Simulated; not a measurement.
# SiO2 (P3_121): Zr_Si, q = −1

Aim: the structure, spin and electronic states of Zr_Si in SiO2 (P3_121) with charge −1. The model is a cell of 72 host atoms with 1 Si taken out and 1 Zr put in.

Calculated with an electronic-structure code; plane-wave PAW DFT, r2SCAN; relaxation and single points of a defect supercell at fixed charge in a uniform background.

## (1) The starting structure

The cell holds 72 atoms: 23 Si, 48 O and 1 Zr. Cell: a = 9.842 Å, b = 9.842 Å, c = 10.833 Å, α = 90.0°, β = 90.0°, γ = 120.0°. It derives from SiO2 (space group P3_121). Nearest the centre at fractional (0.266, 0.266, 0.500): Zr10 at 0.00 Å, O9 at 1.61 Å, O14 at 1.61 Å, O16 at 1.62 Å, O4 at 1.62 Å, Si30 at 3.06 Å, Si38 at 3.06 Å, Si12 at 3.06 Å. The cell carries charge −1.

Structure file:

```xyz
72
Lattice="9.8422 0.0000 0.0000 -4.9211 8.5236 0.0000 0.0000 0.0000 10.8331" Properties=species:S:1:pos:R:3 pbc="T T T"
Si    1.3066    2.2631    0.0000
Si   -1.1539    1.9987    3.6110
Si    2.3079    0.0000    1.8055
O     0.3072    1.7610    4.2497
O     0.7818    3.6474    0.6387
O    -1.0891    3.1152    2.4442
O     1.3715    1.1466    1.1668
O     3.2424    0.6144    2.9723
O     2.7678    2.5008    4.7778
Zr    1.3066    2.2631    5.4165
Si   -1.1539    1.9987    9.0276
Si    2.3079    0.0000    7.2220
O     0.3072    1.7610    9.6663
O     0.7818    3.6474    6.0552
O    -1.0891    3.1152    7.8608
O     1.3715    1.1466    6.5833
O     3.2424    0.6144    8.3889
O     2.7678    2.5008   10.1944
Si   -1.1539    6.5249    0.0000
Si   -3.6145    6.2605    3.6110
Si   -0.1527    4.2618    1.8055
O    -2.1533    6.0228    4.2497
O    -1.6787    7.9092    0.6387
O    -3.5496    7.3770    2.4442
O    -1.0891    5.4084    1.1668
O     0.7818    4.8762    2.9723
O     0.3072    6.7626    4.7778
Si   -1.1539    6.5249    5.4165
Si   -3.6145    6.2605    9.0276
Si   -0.1527    4.2618    7.2220
O    -2.1533    6.0228    9.6663
O    -1.6787    7.9092    6.0552
O    -3.5496    7.3770    7.8608
O    -1.0891    5.4084    6.5833
O     0.7818    4.8762    8.3889
O     0.3072    6.7626   10.1944
Si    6.2277    2.2631    0.0000
Si    3.7672    1.9987    3.6110
Si    7.2290    0.0000    1.8055
O     5.2283    1.7610    4.2497
O     5.7029    3.6474    0.6387
O     3.8320    3.1152    2.4442
O     6.2926    1.1466    1.1668
O     8.1635    0.6144    2.9723
O     7.6889    2.5008    4.7778
Si    6.2277    2.2631    5.4165
Si    3.7672    1.9987    9.0276
Si    7.2290    0.0000    7.2220
O     5.2283    1.7610    9.6663
O     5.7029    3.6474    6.0552
O     3.8320    3.1152    7.8608
O     6.2926    1.1466    6.5833
O     8.1635    0.6144    8.3889
O     7.6889    2.5008   10.1944
Si    3.7672    6.5249    0.0000
Si    1.3066    6.2605    3.6110
Si    4.7684    4.2618    1.8055
O     2.7678    6.0228    4.2497
O     3.2424    7.9092    0.6387
O     1.3715    7.3770    2.4442
O     3.8320    5.4084    1.1668
O     5.7029    4.8762    2.9723
O     5.2283    6.7626    4.7778
Si    3.7672    6.5249    5.4165
Si    1.3066    6.2605    9.0276
Si    4.7684    4.2618    7.2220
O     2.7678    6.0228    9.6663
O     3.2424    7.9092    6.0552
O     1.3715    7.3770    7.8608
O     3.8320    5.4084    6.5833
O     5.7029    4.8762    8.3889
O     5.2283    6.7626   10.1944
```

Screening for the image-charge correction: ε∞ = (2.49, 2.49, 2.52), ε0 = (4.64, 4.64, 4.86), computed on the host (DFPT, PBEsol, on the r2SCAN cell), and a cell off the functional's own equilibrium shifts the ionic part.

The cell's shortest repeat is 9.8 Å.

The run is spin-polarised, with the moment locked to 1 μB.

## (2) Relaxing the atoms, r2SCAN

Random displacements of about 0.05 Å break the site symmetry at the start, so that the relaxation can reach a distorted minimum if there is one. Forces are taken at one point at (¼, ¼, ¼). The cell holds 1 electron more than the neutral one, with a uniform background that keeps it neutral on the whole. The electron count is odd, so at least one spin is unpaired; this run locks the moment at 1 μB.

Input file qm1_M1.relax/input.yaml:

```yaml
crystal:
  lattice:
    - [4.92110207, 0.0, 0.0]
    - [-2.46055103, 4.2617994, 0.0]
    - [0.0, 0.0, 5.41653476]
  atoms:
    - { symbol: Si, position: [0.53102872, 0.53102872, 0.0] }
    - { symbol: Si, position: [0.0, 0.46897128, 0.66666667] }
    - { symbol: Si, position: [0.46897128, 0.0, 0.33333333] }
    - { symbol: O, position: [0.26903805, 0.413213, 0.78458424] }
    - { symbol: O, position: [0.586787, 0.85582505, 0.11791757] }
    - { symbol: O, position: [0.14417495, 0.73096195, 0.4512509] }
    - { symbol: O, position: [0.413213, 0.26903805, 0.21541576] }
    - { symbol: O, position: [0.73096195, 0.14417495, 0.5487491] }
    - { symbol: O, position: [0.85582505, 0.586787, 0.88208243] }
  supercell: [2, 2, 2]
  defects: [{ substitution: { at: 9, symbol: Zr } }]
total_charge: -1
basis:
  ecutwfc: 500
  xc_grid: 2
hamiltonian:
  xc: r2scan
  pseudopotentials: { kind: paw, paw: { folder: soft_1 } }
kpoints:
  mp_grid: { grid: [1, 1, 1], shift: [0.25, 0.25, 0.25] }
magnetization:
  spin_polarized: true
  initial_magnetization: 1
  spin_locking: { lock_magnetization: hard }
scf:
  occupations: { method: fixed }
  max_iter: 80
output:
  forces: true
  charged_corrections: { epsilon: [2.49, 2.49, 2.52], static_epsilon: [4.64, 4.64, 4.86] }
relax:
  f_tol: 0.02
  max_steps: 80
  random_displacement: { amplitude: 0.05, seed: 8018 }
checkpoint:
  write: "../qm1_M1.relax.run"
  compress: false
  write_wavefunctions: true
  write_every: 100000
```

Launch:

```console
$ dft run input.yaml --threads 4 --pin off --max-ram 15073MiB --backend cpu --events-out ev --progress --plain --runs-dir out
```

Numbers of over 12 decimals in the logs are rounded to 6 here.

Log:

```text
[... repeated set-up lines and file paths are left out, and long positions are rounded to six places ...]
Warning: This run holds its total moment fixed (magnetization.spin_locking.lock_magnetization: hard) and mixes its density by anderson or broyden (scf.mixing.algorithm, typed or taken by auto). [...]
Engine: dft, aarch64-unknown-linux-gnu
Pseudopotentials: kind: paw
Pseudopotential: Si, paw, valence charge 4, recommended cutoff 500 eV (meta_gga), soft_1/Si.paw
Pseudopotential: O, paw, valence charge 6, recommended cutoff 500 eV (meta_gga), soft_1/O.paw
Pseudopotential: Zr, paw, valence charge 12, recommended cutoff 500 eV (meta_gga), soft_1/Zr.paw
Functional definition: r2SCAN
  parameter k0 = 0.174
  parameter k1 = 0.065
  parameter a1 = 4.9479
  exchange = r2scan_x(k0 = k0, k1 = k1, a1 = a1)
  correlation = r2scan_c
Crystal: 72 atoms, lattice volume = 908.797 Å³
Basis set: ecut = 500 eV, 23025 PW (Γ), exchange–correlation on 144×144×160 points (8 copies of the dense FFT grid, shifted against one another)
Bands: 269, of which v1, the nominal top of the filled ones, is band 197 counted from 1 (196 counted from 0)
Symmetry: 1 space group operations
k-points: 1
Non-local potential: Si, projectors of the file, l = 0: 2, l = 1: 2, l = 2: 1
Non-local potential: O, projectors of the file, l = 0: 2, l = 1: 2, l = 2: 1
Non-local potential: Zr, projectors of the file, l = 0: 3, l = 1: 2, l = 2: 2, l = 3: 1
PAW form: soft (Blöchl's): semilocal exchange-correlation on the pseudo side does not see the compensation charge
PAW frozen core: Si, regenerated for the run's functional (the file was generated under x = pbe(κ = 0.804, μ = 0.219515), c = pbe(β = 0.066725))
PAW frozen core: O, regenerated for the run's functional (the file was generated under x = pbe(κ = 0.804, μ = 0.219515), c = pbe(β = 0.066725))
PAW frozen core: Zr, regenerated for the run's functional (the file was generated under x = pbe(κ = 0.804, μ = 0.219515), c = pbe(β = 0.066725))
PAW one-centre angular grid: Si, 302 points (default); XC on 160 Gauss nodes
PAW one-centre angular grid: O, 302 points (default); XC on 160 Gauss nodes
PAW one-centre angular grid: Zr, 590 points (default); XC on 160 Gauss nodes
Initial density: superposition of atomic densities (chi_scale 0.1, normalization cell, long waves kept (reshape's long-wave potential 0.43 eV rms))
Starting moments: Σ|m| = 1 μB on 72 of 72 sites
Initial wavefunctions: pseudopotential atomic-orbital guess
Functional: x = r2scan, c = r2scan; τ floored in thin density (d = 2e-4 eV/Å³)
SCF iter   1: F=—  HF=-46293.066417 eV  |F-HF|=—  |Δ(HF+E_count)|=         —  Δρ=6.59e-2 (↑6.59e-2 ↓6.43e-2)  dr2=1.72e2  dr2_τ=4.65e0  dr2_m=3.20e-1  M=1.000 μB ∫|m|=1.054 μB  β_m=1.20  ethr=3.10e-3  ⟨swp⟩=5.0  Hψ=1770  notcnv=0  defer=138
preconditioner: auto → Resta (q_TF=auto, 2.373 Å⁻¹)  ε∞=3.0  [insulator: Δε(μ)=0.048 eV  Ē_g=14.933 eV  n_scr=212 (ndim 8)  ℏωp=20.9 eV  f_vac=0.004  ε∞_Penn≈3.0]
spin=Collinear: Resta preconditioning applied to the charge; magnetization (m = ρ↑ − ρ↓) channel mixes plain (no charge-response kernel on spin).
SCF iter   2: F=—  HF=-46259.404692 eV  |F-HF|=—  |Δ(HF+E_count)|=    3.37e1  Δρ=3.42e-2 (↑3.37e-2 ↓3.42e-2)  dr2=5.45e1  dr2_τ=4.09e-1  dr2_m=1.62e-2  M=1.000 μB ∫|m|=1.233 μB  β_m=1.20  ethr=3.10e-3  ⟨swp⟩=3.5  Hψ=965  notcnv=0  defer=139  κ⁻¹=1.0e0(r=1)
SCF iter   3: F=—  HF=-46254.326220 eV  |F-HF|=—  |Δ(HF+E_count)|=    5.08e0  Δρ=1.79e-2 (↑1.79e-2 ↓1.64e-2)  dr2=4.32e0  dr2_τ=1.51e-1  dr2_m=2.19e-1  M=1.000 μB ∫|m|=1.134 μB  β_m=1.20  ethr=3.10e-3  ⟨swp⟩=3.0  Hψ=965  notcnv=0  defer=138  κ⁻¹=9.0e-2(r=2)
SCF iter   4: F=—  HF=-46255.191490 eV  |F-HF|=—  |Δ(HF+E_count)|=   8.65e-1  Δρ=1.15e-2 (↑1.14e-2 ↓1.15e-2)  dr2=2.20e0  dr2_τ=4.75e-2  dr2_m=8.59e-3  M=1.000 μB ∫|m|=1.061 μB  β_m=1.20  ethr=1.10e-3  ⟨swp⟩=2.0  Hψ=952  notcnv=0  defer=140  κ⁻¹=8.8e-3(r=3)
SCF iter   5: F=—  HF=-46255.504663 eV  |F-HF|=—  |Δ(HF+E_count)|=   3.13e-1  Δρ=4.56e-3 (↑4.53e-3 ↓4.56e-3)  dr2=3.56e-1  dr2_τ=7.88e-3  dr2_m=6.79e-3  M=1.000 μB ∫|m|=1.045 μB  β_m=1.20  ethr=5.60e-4  ⟨swp⟩=2.0  Hψ=408  notcnv=0  defer=141  κ⁻¹=3.6e-3(r=4)
SCF iter   6: F=—  HF=-46255.612169 eV  |F-HF|=—  |Δ(HF+E_count)|=   1.08e-1  Δρ=1.07e-3 (↑1.07e-3 ↓9.86e-4)  dr2=2.40e-2  dr2_τ=6.13e-4  dr2_m=3.45e-4  M=1.000 μB ∫|m|=1.034 μB  β_m=1.20  ethr=9.05e-5  ⟨swp⟩=3.0  Hψ=803  notcnv=0  defer=141  κ⁻¹=3.0e-4(r=5)
SCF iter   7: F=—  HF=-46255.620248 eV  |F-HF|=—  |Δ(HF+E_count)|=   8.08e-3  Δρ=6.79e-4 (↑6.71e-4 ↓6.79e-4)  dr2=9.98e-3  dr2_τ=2.78e-4  dr2_m=1.80e-5  M=1.000 μB ∫|m|=1.033 μB  β_m=1.20  ethr=6.11e-6  ⟨swp⟩=2.0  Hψ=558  notcnv=0  defer=141  κ⁻¹=4.9e-5(r=6)
SCF iter   8: F=—  HF=-46255.626987 eV  |F-HF|=—  |Δ(HF+E_count)|=   6.74e-3  Δρ=2.81e-4 (↑2.76e-4 ↓2.81e-4)  dr2=1.72e-3  dr2_τ=4.33e-5  dr2_m=6.25e-6  M=1.000 μB ∫|m|=1.032 μB  β_m=1.20  ethr=2.54e-6  ⟨swp⟩=2.0  Hψ=935  notcnv=0  defer=141  κ⁻¹=6.5e-6(r=7)
SCF iter   9: F=—  HF=-46255.628305 eV  |F-HF|=—  |Δ(HF+E_count)|=   1.32e-3  Δρ=1.01e-4 (↑1.01e-4 ↓9.76e-5)  dr2=2.21e-4  dr2_τ=4.58e-6  dr2_m=4.52e-6  M=1.000 μB ∫|m|=1.032 μB  β_m=1.20  ethr=4.37e-7  ⟨swp⟩=2.0  Hψ=799  notcnv=0  defer=141  κ⁻¹=2.0e-6(r=8)
SCF iter  10: F=—  HF=-46255.628458 eV  |F-HF|=—  |Δ(HF+E_count)|=   1.52e-4  Δρ=5.18e-5 (↑5.18e-5 ↓5.01e-5)  dr2=5.67e-5  dr2_τ=1.21e-6  dr2_m=2.68e-7  M=1.000 μB ∫|m|=1.033 μB  β_m=1.20  ethr=5.63e-8  ⟨swp⟩=2.0  Hψ=651  notcnv=0  defer=141  κ⁻¹=5.1e-7(r=8)
SCF iter  11: F=—  HF=-46255.628492 eV  |F-HF|=—  |Δ(HF+E_count)|=   3.42e-5  Δρ=2.08e-5 (↑1.95e-5 ↓2.08e-5)  dr2=8.83e-6  dr2_τ=2.19e-7  dr2_m=1.33e-7  M=1.000 μB ∫|m|=1.033 μB  β_m=1.20  ethr=2.54e-9  ⟨swp⟩=2.5  Hψ=1736  notcnv=0  κ⁻¹=3.7e-6(r=8)
SCF iter  12: F=-46255.628499 eV  HF=-46255.628498 eV  |F-HF|=9.54e-7  |Δ(HF+E_count)|=   5.79e-6  Δρ=8.93e-6 (↑8.93e-6 ↓8.48e-6)  dr2=1.51e-6  dr2_τ=4.01e-8  dr2_m=3.25e-8  M=1.000 μB ∫|m|=1.033 μB  ethr=2.25e-9  ⟨swp⟩=3.5  Hψ=1333  notcnv=0
SCF 1 converged in 12 iterations: F = -46255.628499 eV  dr2 = 1.51e-6
  greatest PAW one-centre occupation: 1.011 electrons in one spin orbital (limit 2), on the Zr atom at site 9 (counted from 0), in its partial waves of l = 0
relax step   1: F+E_penalty+E_count = -46255.62849851 eV  Δ(F+E_penalty+E_count) = +0.000e0 eV  max|allowed force component| = 2.058e1 eV/Å  Δτ_max = 0.0000 Å  (12 SCF iters, dr2 threshold 1.00e-5 eV, accepted)
[... the SCF cycles and remarks between the steps are left out from here to the last step ...]
[...]
SCF iter   1: F=—  HF=-46270.134503 eV  |F-HF|=—  |Δ(HF+E_count)|=         —  Δρ=1.29e-4 (↑1.29e-4 ↓1.13e-4)  dr2=3.15e-4  dr2_τ=1.06e-3  dr2_m=1.44e-5  M=1.000 μB ∫|m|=1.045 μB  β_m=1.20  ethr=8.34e-7  ⟨swp⟩=4.5  Hψ=1070  notcnv=0  defer=141
SCF iter   2: F=—  HF=-46270.134891 eV  |F-HF|=—  |Δ(HF+E_count)|=   3.89e-4  Δρ=9.12e-5 (↑9.12e-5 ↓8.92e-5)  dr2=2.18e-4  dr2_τ=2.25e-6  dr2_m=2.08e-7  M=1.000 μB ∫|m|=1.045 μB  β_m=1.20  ethr=8.01e-8  ⟨swp⟩=2.5  Hψ=952  notcnv=0  defer=141  κ⁻¹=1.0e0(r=1)
SCF iter   3: F=—  HF=-46270.134848 eV  |F-HF|=—  |Δ(HF+E_count)|=   4.31e-5  Δρ=5.07e-5 (↑4.87e-5 ↓5.07e-5)  dr2=6.21e-5  dr2_τ=1.09e-6  dr2_m=1.92e-7  M=1.000 μB ∫|m|=1.045 μB  β_m=1.20  ethr=5.55e-8  ⟨swp⟩=2.0  Hψ=795  notcnv=0  defer=130  κ⁻¹=4.8e-2(r=2)
SCF iter   4: F=—  HF=-46270.135610 eV  |F-HF|=—  |Δ(HF+E_count)|=   7.62e-4  Δρ=1.57e-5 (↑1.57e-5 ↓1.57e-5)  dr2=5.02e-6  dr2_τ=9.37e-8  dr2_m=2.30e-8  M=1.000 μB ∫|m|=1.045 μB  β_m=1.20  ethr=1.58e-8  ⟨swp⟩=2.5  Hψ=801  notcnv=0  defer=130  κ⁻¹=1.8e-3(r=3)
SCF iter   5: F=—  HF=-46270.135611 eV  |F-HF|=—  |Δ(HF+E_count)|=   7.75e-7  Δρ=8.66e-6 (↑8.43e-6 ↓8.66e-6)  dr2=1.47e-6  dr2_τ=3.18e-8  dr2_m=5.84e-9  M=1.000 μB ∫|m|=1.045 μB  β_m=1.20  ethr=1.28e-9  ⟨swp⟩=2.0  Hψ=801  notcnv=0  defer=130  κ⁻¹=5.5e-4(r=4)
SCF iter   6: F=—  HF=-46270.135611 eV  |F-HF|=—  |Δ(HF+E_count)|=   5.49e-7  Δρ=3.48e-6 (↑3.48e-6 ↓3.42e-6)  dr2=2.42e-7  dr2_τ=4.75e-9  dr2_m=1.51e-9  M=1.000 μB ∫|m|=1.045 μB  β_m=1.20  ethr=3.73e-10  ⟨swp⟩=2.5  Hψ=802  notcnv=0  defer=130  κ⁻¹=8.3e-5(r=5)
SCF iter   7: F=-46270.135612 eV  HF=-46270.135612 eV  |F-HF|=3.42e-8  |Δ(HF+E_count)|=   1.14e-7  Δρ=1.65e-6 (↑1.60e-6 ↓1.65e-6)  dr2=6.44e-8  dr2_τ=1.12e-9  dr2_m=4.11e-10  M=1.000 μB ∫|m|=1.045 μB  ethr=2.54e-11  ⟨swp⟩=4.5  Hψ=1441  notcnv=0
SCF 14 converged in 7 iterations: F = -46270.135612 eV  dr2 = 6.44e-8
relax step  14: F+E_penalty+E_count = -46270.13561164 eV  Δ(F+E_penalty+E_count) = -3.666e-5 eV  max|allowed force component| = 6.794e-3 eV/Å  Δτ_max = 0.0037 Å  (7 SCF iters, accepted)
NSCF: frozen V_eff on 1 k-points
the band table was solved once a step of the walk had ended and its energy, with any forces and stress, was formed, with the checks that follow a solve (2875 applications of the Hamiltonian). They found nothing against the state; [...]
iter 1 solved again at ethr=1.64e-11 eV; its pass at ethr=3.10e-3 eV (dr2=6.45e-8 eV) is discarded
SCF iter   1: F=—  HF=-46270.135612 eV  |F-HF|=—  |Δ(HF+E_count)|=         —  Δρ=1.65e-6 (↑1.60e-6 ↓1.65e-6)  dr2=6.44e-8  dr2_τ=1.12e-9  dr2_m=4.11e-10  M=1.000 μB ∫|m|=1.045 μB  β_m=1.20  ethr=1.64e-11  ⟨swp⟩=1.0  Hψ=1498  notcnv=0
SCF iter   2: F=-46270.135612 eV  HF=-46270.135612 eV  |F-HF|=2.39e-8  |Δ(HF+E_count)|=   1.80e-8  Δρ=1.18e-6 (↑1.17e-6 ↓1.18e-6)  dr2=3.53e-8  dr2_τ=5.73e-10  dr2_m=3.71e-11  M=1.000 μB ∫|m|=1.045 μB  ethr=1.64e-11  ⟨swp⟩=3.0  Hψ=1140  notcnv=0
SCF 15 converged in 2 iterations: F = -46270.135612 eV  dr2 = 3.53e-8
NSCF: frozen V_eff on 1 k-points
the band table was solved once a step of the walk had ended and its energy, with any forces and stress, was formed, with the checks that follow a solve (1872 applications of the Hamiltonian). They found nothing against the state; [...]
SCF converged after 2 iterations
Stability not checked: this state was not tested for a lower state beside it, because the mixer in use, unlike msr1, does not test its closes by its own steps (another_mixer; see scf.mixing.algorithm and scf.lower_state_search)
Magnetization: 1.0000 μB (197.0000 up, 196.0000 down)
Absolute magnetization: 1.0527 μB (∫|ρ↑−ρ↓|, with the PAW one-centre terms)
Spin contamination: 0.0020 ħ² per cell (⟨S²⟩ above its minimum at these occupations)
Per-site moments (μB) at R_I (Å): [(1.071046386815746e-5, 0.663982), (-9.545405481911024e-5, 0.652511), (0.000107291, 0.662181), [... 69 left out ...]
Free energy (F): -46270.135612 eV
Harris-Foulkes:  -46270.135612 eV  (|F-HF|=2.39e-8)
Internal energy: -46270.135612 eV  (E = F + TS)
E sigma→0 (E₀):  -46270.135612 eV
Fermi energy:    8.199981 (↑ 8.199981, ↓ 2.609774) eV
--- Per-component energies (eV) ---
  E_band       = -2021.015644
  E_kinetic    = 9690.543910
  E_local      = -24157.436479  (includes V_loc(G=0)·N_el)
  E_nonlocal   = 3049.323031
  E_hartree    = 8875.878931
  E_xc         = -4829.488717
  E_vxc        = -6389.803631  (∫ρ·V_xc dr)
  E_paw        = -22867.502539  (= ΣΔE_a)
  E_vpaw       = -2364.473533  (= ΣTr[D̂ρ^β])
  E_aug_tail   = 0.013516  (compensation charges beyond the density's cutoff)
  E_vtau       = 399.057631  (kinetic-family band-sum trace: ∫τ·v_τ [+ j·A + Jᵃ·Aᵃ] dr)
  E_ewald      = -16028.011389
  E_core_change = -3.455877  (= ΣΔE_core)
  E_smearing   = -0.000000  (= −TS)
  E_closure    = 0.000000  (closes the sum)
  E_deformation_potential = -12.140736  (in the stress; not in F)
  Σ components = -46270.135612   (vs F -46270.135612, Δ=0.00e0)
--- Forces (eV/Å), atoms counted from 1 ---
  atom   1  Si     0.00034882     0.00178171    -0.00028845
  atom   2  Si    -0.00381700    -0.00203044     0.00037474
  [... 1 atom left out ...]
  atom   4  O     -0.00038659     0.00448468     0.00314028
  [... 4 atoms left out ...]
  atom   9  O     -0.00481342    -0.00095812     0.00479141
  atom  10  Zr     0.00206685     0.00146574     0.00065909
  [... 1 atom left out ...]
  atom  12  Si    -0.00053639    -0.00098726    -0.00182834
  [... 1 atom left out ...]
  atom  14  O      0.00147151    -0.00430133    -0.00678185
  [... 1 atom left out ...]
  atom  16  O      0.00402688     0.00021604    -0.00287438
  [... 13 atoms left out ...]
  atom  30  Si    -0.00018608     0.00351837     0.00013063
  [... 1 atom left out ...]
  atom  32  O     -0.00093363     0.00136343     0.00259371
  [... 5 atoms left out ...]
  atom  38  Si     0.00470527     0.00090012     0.00181735
  [... 34 atoms left out ...]
  max |Σ_I F_I| component: 7.22e-4 eV/Å
--- Charged-cell corrections in eV (Makov–Payne, q = -1.000 e, ε = [4.640, 4.640, 4.860]) ---
  F (periodic)     = -46270.135612  (uncorrected; the corrections below are reported, never added to it)
  E_corr1          = +0.447975  (monopole, q²α_M/2ε̄L, of the cell on which ε is isotropic)
  F Makov-Payne    = -46269.687637  (F + E_corr1; no measured alignment; for a localised charge, not one spread in a band: unchecked)
  no potential alignment in this run, which stands beside a crystal: run the host's input off dft write-host-input, and read the two finished runs by dft place-levels (neither reads a slab, a wire or a sheet, whose cell leaves a vacuum)
--- Band table (eV) ---
  k-point 0 ↑: bands = ["-44.1130", "-21.9861", "-21.9424", "-21.6260", [... 261 left out ...] "14.9727", "15.0179", "15.0790", "15.1186"]
  k-point 0 ↓: bands = ["-43.7318", "-21.7132", "-21.6375", "-20.8599", [... 261 left out ...] "14.9865", "15.0284", "15.0912", "15.1477"]
--- Relaxed structure (14 steps of the walk, 13 accepted, 0 SCFs on fresh bases) ---
  F+E_penalty+E_count = -46270.13561164 eV   max|allowed force component| = 6.794e-3 eV/Å
  atoms:
    - { symbol: Si, position: [0.273420, 0.273796, -0.000140] }
    - { symbol: Si, position: [0.007580, 0.233191, 0.314216] }
    [... 1 atom left out ...]
    - { symbol: O, position: [0.164830, 0.229537, 0.334846] }
    [... 4 atoms left out ...]
    - { symbol: O, position: [0.469678, 0.273524, 0.449259] }
    - { symbol: Zr, position: [0.275481, 0.275850, 0.499847] }
    [... 1 atom left out ...]
    - { symbol: Si, position: [0.232871, 0.008011, 0.685525] }
    [... 1 atom left out ...]
    - { symbol: O, position: [0.272990, 0.469920, 0.550527] }
    [... 1 atom left out ...]
    - { symbol: O, position: [0.229390, 0.165360, 0.664936] }
    [... 13 atoms left out ...]
    - { symbol: Si, position: [0.220748, 0.521748, 0.670677] }
    [... 1 atom left out ...]
    - { symbol: O, position: [0.279897, 0.947945, 0.559899] }
    [... 5 atoms left out ...]
    - { symbol: Si, position: [0.521383, 0.221191, 0.329082] }
    [... 34 atoms left out ...]
```

Run time: 10 min. Hardware: 4 threads of Arm Neoverse V1, shared host; peak memory 3.7 GiB.

[end of part 1 of 2]

[Logs are printed without paths, hosts, clocks, repeated set-up lines and the standing remarks that a program may print on its own settings, such as how far it seeks lower states.]

[Hosts, paths, dates, database ids (printed as entryN), source tags and the programs' standing remarks are cut or masked in the printed files.]

[A defect's name tells the site on which it was built; relaxed atoms can leave that site.]

[For some hosts the program warned that the k-mesh of the response run may be too coarse for force constants and the static dielectric constant; such warnings are not shown here.]
